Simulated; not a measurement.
# Charge state −1 of O_i (void) in ZnS (F-43m), part 2 of 2

Wanted: the geometry of O_i (void) at charge −1 in ZnS (F-43m), and the states that it brings. We take a cell of 54 host atoms with 1 O put in.

Plane-wave PAW DFT, r2SCAN; relaxation and single points of a defect supercell at fixed charge in a uniform background.

So far: The starting structure; Relaxation, r2SCAN.

### Step 3. Single point

Level of this step: plane-wave PAW DFT, r2SCAN; single point of a charged defect supercell on the structure relaxed with r2SCAN; PAW set soft_1.

The relaxed structure is kept and the sampling changed to a 2×2×2 shifted mesh. This run also reports how far each state near the gap is spread, and the spin density at the nuclei.

The sampling is now a 2×2×2 shifted mesh.

qm1_M1.point/input.yaml reads:

```yaml
crystal:
  checkpoint: "../qm1_M1.relax.run"
  host: checkpoint
total_charge: -1
basis:
  ecutwfc: 500
  xc_grid: 2
hamiltonian:
  xc: r2scan
  pseudopotentials: { kind: paw, paw: { folder: soft_1 } }
kpoints:
  mp_grid: { grid: [2, 2, 2], shift: [0.5, 0.5, 0.5] }
magnetization:
  spin_polarized: true
  initial_magnetization: 1
  spin_locking: { lock_magnetization: hard }
scf:
  occupations: { method: fermi_dirac, width: 0.01 }
  max_iter: 60
output:
  forces: true
  eigenvalues: true
  charged_corrections:
    epsilon: 6.09
    static_epsilon: 9.21
    defect_position: [0.083333, 0.75, 0.75]
  eigenstates: { localisation: true }
  populations: true
  efg: {}
checkpoint:
  read: "../qm1_M1.relax.run"
  write: "../qm1_M1.point.run"
  compress: false
  write_wavefunctions: false
  write_every: 100000
```

Started as:

```console
> dft run input.yaml --threads 4 --pin off --max-ram 15073MiB --backend cpu --events-out ev --progress --plain --runs-dir out
```

Numbers of over 12 decimals in the logs are rounded to 6 here.

The log of the run:

```text
[...]
crystal.checkpoint: the structure is that of <dir>, a `relax` run, at its step 7: its result, under r2scan at a charge of -1 e; 55 atoms read, 0 with a starting moment; crystal.structure_sha256 for this input is
[...]
Crystal: 55 atoms, lattice volume = 1057.178 Å³
Basis set: ecut = 500 eV, 26813 PW (Γ), exchange–correlation on 180×180×180 points (8 copies of the dense FFT grid, shifted against one another)
Bands: 302, of which v1, the nominal top of the filled ones, is band 247 counted from 1 (246 counted from 0)
Symmetry: 1 space group operations
[...]
k-points: 4 of 8 (time reversal used)
[...]
Stability of the state it starts from, as read at its close in the collinear treatment: not read, because the mixer in use, unlike msr1, does not test its closes by its own steps (another_mixer); its run was given moments
Starting moments: Σ|m| = 1 μB on 55 of 55 sites; this step starts from the density that it was given
[...]
SCF iter  12: F=-114860.936891 eV  HF=-114860.936891 eV  |F-HF|=1.40e-8  |Δ(HF+E_count)|=   7.48e-8  Δρ=1.26e-6 (↑1.15e-6 ↓1.26e-6)  dr2=3.88e-8  dr2_τ=2.69e-10  dr2_m=9.62e-10  M=1.000 μB ∫|m|=1.182 μB  ethr=2.03e-11  ⟨swp⟩=4.0  Hψ=7543  notcnv=0
SCF 1 converged in 12 iterations: F = -114860.936891 eV  dr2 = 3.88e-8
[...]
this state was not tested for a lower state beside it, because the mixer in use, unlike msr1, does not test its closes by its own steps (another_mixer; see scf.mixing.algorithm and scf.lower_state_search)
SCF converged after 12 iterations
Magnetization: 1.0000 μB (247.0000 up, 246.0000 down)
Absolute magnetization: 1.1884 μB (∫|ρ↑−ρ↓|, with the PAW one-centre terms)
[...]
Per-site moments (μB) at R_I (Å): [(0.00030361, 0.937999), (0.00482749, 0.958048), (0.000322135, 0.940394), [... 52 left out ...]
Free energy (F): -114860.936891 eV
[...]
Internal energy: -114860.936891 eV  (E = F + TS)
E sigma→0 (E₀):  -114860.936891 eV
Fermi energy:    6.114148 (↑ 7.244754, ↓ 6.114148) eV
[...]
--- Forces (eV/Å), atoms counted from 1 ---
  atom   1  Zn     0.02838629     0.02223552     0.02805939
  atom   2  S     -0.01634248    -0.03627199    -0.03880180
  [... 2 atoms left out ...]
  atom   5  Zn     0.04140918     0.02493725     0.03710474
  [... 6 atoms left out ...]
  atom  12  S     -0.03107008    -0.01408172     0.01331736
  atom  13  Zn     0.05258023     0.04787936     0.01949219
  [... 2 atoms left out ...]
  atom  16  S      0.00817693     0.00125532    -0.06115750
  atom  17  Zn     0.00534430     0.00843704    -0.00245856
  [... 17 atoms left out ...]
  atom  35  Zn     0.01811147     0.04556784     0.04463737
  [... 12 atoms left out ...]
  atom  48  S     -0.04604087    -0.05793789     0.00803606
  [... 3 atoms left out ...]
  atom  52  S     -0.03033240     0.00891641    -0.04110972
  [... 1 atom left out ...]
  atom  54  S     -0.03637074    -0.03525612     0.00661606
  atom  55  O      0.00778596    -0.02400715     0.01993009
  max |Σ_I F_I| component: 2.91e-4 eV/Å
--- PAW observables at the nuclei: V_zz in 10²¹ V/m², potentials from the cell's mean, atoms counted from 1 ---
  [... 8 lines on atoms farther from the defect left out ...]
  atom   5  Zn V_zz =    +1.706818   η = 0.5002   by run symmetry: allowed
            electrostatic potential = -3942.842954 V   contact ρ = 169873.286357 e/Å³   contact ρ_s (e/Å³): all electrons -0.511947, valence -0.495108
  [... 12 lines on atoms farther from the defect left out ...]
  atom  12  S  V_zz =    +2.441890   η = 0.6431   by run symmetry: allowed
[...]
atom  13  Zn V_zz =    +1.569720   η = 0.0624   by run symmetry: allowed
[...]
atom  16  S  V_zz =    -3.718037   η = 0.9596   by run symmetry: allowed
[...]
atom  17  Zn V_zz =    +2.170731   η = 0.3339   by run symmetry: allowed
[...]
atom  35  Zn V_zz =    +1.717113   η = 0.4961   by run symmetry: allowed
[...]
atom  48  S  V_zz =    +4.088325   η = 0.8953   by run symmetry: allowed
[...]
atom  52  S  V_zz =    +2.369719   η = 0.6559   by run symmetry: allowed
[...]
atom  54  S  V_zz =    +2.436439   η = 0.6320   by run symmetry: allowed
[...]
atom  55  O  V_zz =   +15.935498   η = 0.0200   by run symmetry: allowed
[...]
--- Charged-cell corrections in eV (Makov–Payne, q = -1.000 e, ε = 6.090 of the electrons, 9.210 with the ions) ---
[...]
E_corr1          = +0.335193  (monopole, q²α_M/2εL)
  F Makov-Payne    = n/a  (the rows are of the electrons' constant alone; dft place-levels tells what screens the charge)
[...]
--- Band table (eV; the first three rows and the last of 8) ---
[...]
[... further k-points left out ...]
--- Löwdin populations: 55 sites ---
  site symbol       q [e]    m [muB]
     0     Zn     10.6729    -0.0000
     1      S      7.1419     0.0069
  [... 2 atoms left out ...]
     4     Zn     10.6407     0.0020
  [... 6 atoms left out ...]
    11      S      7.1444     0.0066
    12     Zn     10.6377     0.0025
  [... 2 atoms left out ...]
    15      S      7.0700     0.1459
    16     Zn     10.6389     0.0017
  [... 17 atoms left out ...]
    34     Zn     10.6401     0.0021
  [... 12 atoms left out ...]
    47      S      7.0614     0.1634
  [... 3 atoms left out ...]
    51      S      7.1462     0.0059
  [... 1 atom left out ...]
    53      S      7.1445     0.0065
    54      O      7.0410     0.5800
  spilling = 0.010552 (of n_electrons = 493.000000)
```

Wall time 6.5 min (4 threads of Arm Neoverse V2, shared host); peak memory 8.2 GiB.

Under r2SCAN at a 2×2×2 shifted mesh the largest force component on this structure is 0.06 eV/Å.

From eigenstates.tsv, first k-point; energies on the run's zero. The participation number counts the atoms that a state is spread over, of 55; bands count from 0.

| spin | band | energy (eV) | occupation | participation | largest share on | share |
| --- | --- | --- | --- | --- | --- | --- |
| down | 240 | 5.179 | 1.00 | 40.5 | S52 | 0.04 |
| down | 241 | 5.183 | 1.00 | 42.2 | S48 | 0.04 |
| down | 242 | 5.573 | 1.00 | 15.0 | O55 | 0.20 |
| down | 243 | 5.607 | 1.00 | 37.1 | S28 | 0.06 |
| down | 244 | 5.636 | 1.00 | 24.7 | O55 | 0.10 |
| down | 245 | 5.769 | 1.00 | 10.1 | O55 | 0.26 |
| down | 246 | 6.421 | 0.00 | 4.3 | O55 | 0.44 |
| down | 247 | 8.834 | 0.00 | 51.7 | Zn39 | 0.03 |
| down | 248 | 9.545 | 0.00 | 45.6 | Zn45 | 0.04 |
| down | 249 | 9.730 | 0.00 | 40.6 | Zn51 | 0.05 |
| down | 250 | 9.838 | 0.00 | 41.8 | Zn43 | 0.05 |
| up | 241 | 5.167 | 1.00 | 39.3 | S52 | 0.04 |
| up | 242 | 5.255 | 1.00 | 19.3 | O55 | 0.14 |
| up | 243 | 5.498 | 1.00 | 15.4 | O55 | 0.18 |
| up | 244 | 5.571 | 1.00 | 25.5 | O55 | 0.10 |
| up | 245 | 5.615 | 1.00 | 36.8 | S44 | 0.06 |
| up | 246 | 5.646 | 1.00 | 23.8 | O55 | 0.13 |
| up | 247 | 8.826 | 0.00 | 51.8 | Zn39 | 0.03 |
| up | 248 | 9.537 | 0.00 | 45.9 | Zn45 | 0.04 |
| up | 249 | 9.720 | 0.00 | 41.3 | Zn51 | 0.05 |
| up | 250 | 9.832 | 0.00 | 41.8 | Zn43 | 0.05 |
| up | 251 | 9.858 | 0.00 | 41.9 | Zn41 | 0.04 |

Under r2SCAN at the first k-point of a 2×2×2 shifted mesh, the highest filled state is spin down, spread over 10 of 55 atoms, and the lowest empty one, 0.65 eV above it, is spin down, spread over 4 of 55 atoms.

Valence electrons by atom (Löwdin), nearest atoms first, with the excess over far atoms of the same element, which can also hold differences between inequivalent host sites (the log counts sites from 0):

| atom | distance from the centre (Å) | electrons | excess |
| --- | --- | --- | --- |
| O55 | 0.03 | 7.041 | - |
| Zn5 | 2.08 | 10.641 | -0.041 |
| Zn35 | 2.08 | 10.640 | -0.042 |
| Zn17 | 2.09 | 10.639 | -0.043 |
| Zn13 | 2.10 | 10.638 | -0.044 |
| S16 | 2.72 | 7.070 | -0.072 |
| S48 | 2.74 | 7.061 | -0.081 |
| S54 | 2.90 | 7.145 | 0.002 |

The largest moments in the atoms' spheres: O55 0.52, S48 0.11, S16 0.10, Zn13 0.01, Zn35 0.01, Zn5 0.01 μB.

Isotropic hyperfine couplings from the contact spin densities (Fermi contact term with core polarisation, no dipolar part), the largest:

```
atom  isotope  distance from the centre (Å)  contact spin density (e/Å³)  A (MHz)
 O55      17O                          0.03                        0.625    -56.2
 S48      33S                          2.74                        0.797     40.5
 S16      33S                          2.72                        0.725     36.9
Zn13     67Zn                          2.10                       -0.545    -22.6
Zn17     67Zn                          2.09                       -0.530    -22.0
Zn35     67Zn                          2.08                       -0.515    -21.4
 Zn5     67Zn                          2.08                       -0.512    -21.3
 S44      33S                          4.61                       0.0708      3.6
 S28      33S                          4.61                       0.0685      3.5
 S40      33S                          4.60                       0.0676      3.4
```

From the caveats of place-levels on the r2SCAN run of this state at a 2×2×2 shifted mesh, each cut to its opening words:

- charge −1 (1 μB): it parts from the run at its places by a charge that spreads by about 2.6 Å along one vector (1.6 Å or more is wide), by its potential at epsilon 6.09, taken [...]
- charge −1 (1 μB): its alignment with the host at atomic sites is doubtful: the mean over the far sites moves by +0.1057 eV from their farther parts to their nearer, more than [...]
- charge −1 (1 μB): flagged: stability check not made

### Step 4. Results

```json
{"charge": "−1", "total moment": "1.00 μB, locked in the input", "energy gained in the first finished relaxation of this state as set up": "1.69 eV, from the start as set up", "largest displacement from the places given at the start": "0.27 Å", "neighbours of O55": "Zn 2.08, Zn 2.09, Zn 2.09, Zn 2.10, S 2.72, S 2.75 Å", "correction by place-levels, image charge and alignment (r2SCAN)": "0.13 eV", "highest filled state at the first k-point": "spin down, spread over 10 of 55 atoms", "lowest empty state at the first k-point": "0.65 eV above it, spin down, spread over 4 of 55 atoms", "largest moment in an atom's sphere": "0.52 μB on O55", "largest contact hyperfine coupling": "-56 MHz (17O, O55)"}
```

At charge −1 the cell relaxes by 1.69 eV from its start (a figure that depends in part on that start) in its first finished relaxation; after the last one (r2SCAN) atoms stand up to 0.27 Å from the places given at the start; at the first k-point the highest filled state is spread over 10 of 55 atoms and the lowest empty one lies 0.65 eV above it. place-levels (r2SCAN) holds charge −1 at 1 μB, and puts (0/−1) at 0.28 eV and (−1/−2) at 1.12 eV above the valence top, with a gap of 2.70 eV. The energy fell by 1.687 eV from the randomly displaced start; against the sites as typed, Zn35 ends farthest off, by 0.27 Å, once the mean shift is taken out. Against a neutral run at the same places, place-levels reads the difference in charge as wide (2.64 Å where it is widest against the cell, wide from 1.62 Å); the carrier so read can be that of either run. Keep in mind: r2SCAN makes the gap too small and tends to spread out bound carriers.

[Logs are printed without paths, hosts, clocks, repeated set-up lines and the standing remarks that a program may print on its own settings, such as how far it seeks lower states.]

[Hosts, paths, dates, database ids (printed as entryN), source tags and the programs' standing remarks are cut or masked in the printed files.]

[A defect's name tells the site on which it was built; relaxed atoms can leave that site.]

[For some hosts the program warned that the k-mesh of the response run may be too coarse for force constants and the static dielectric constant; such warnings are not shown here.]
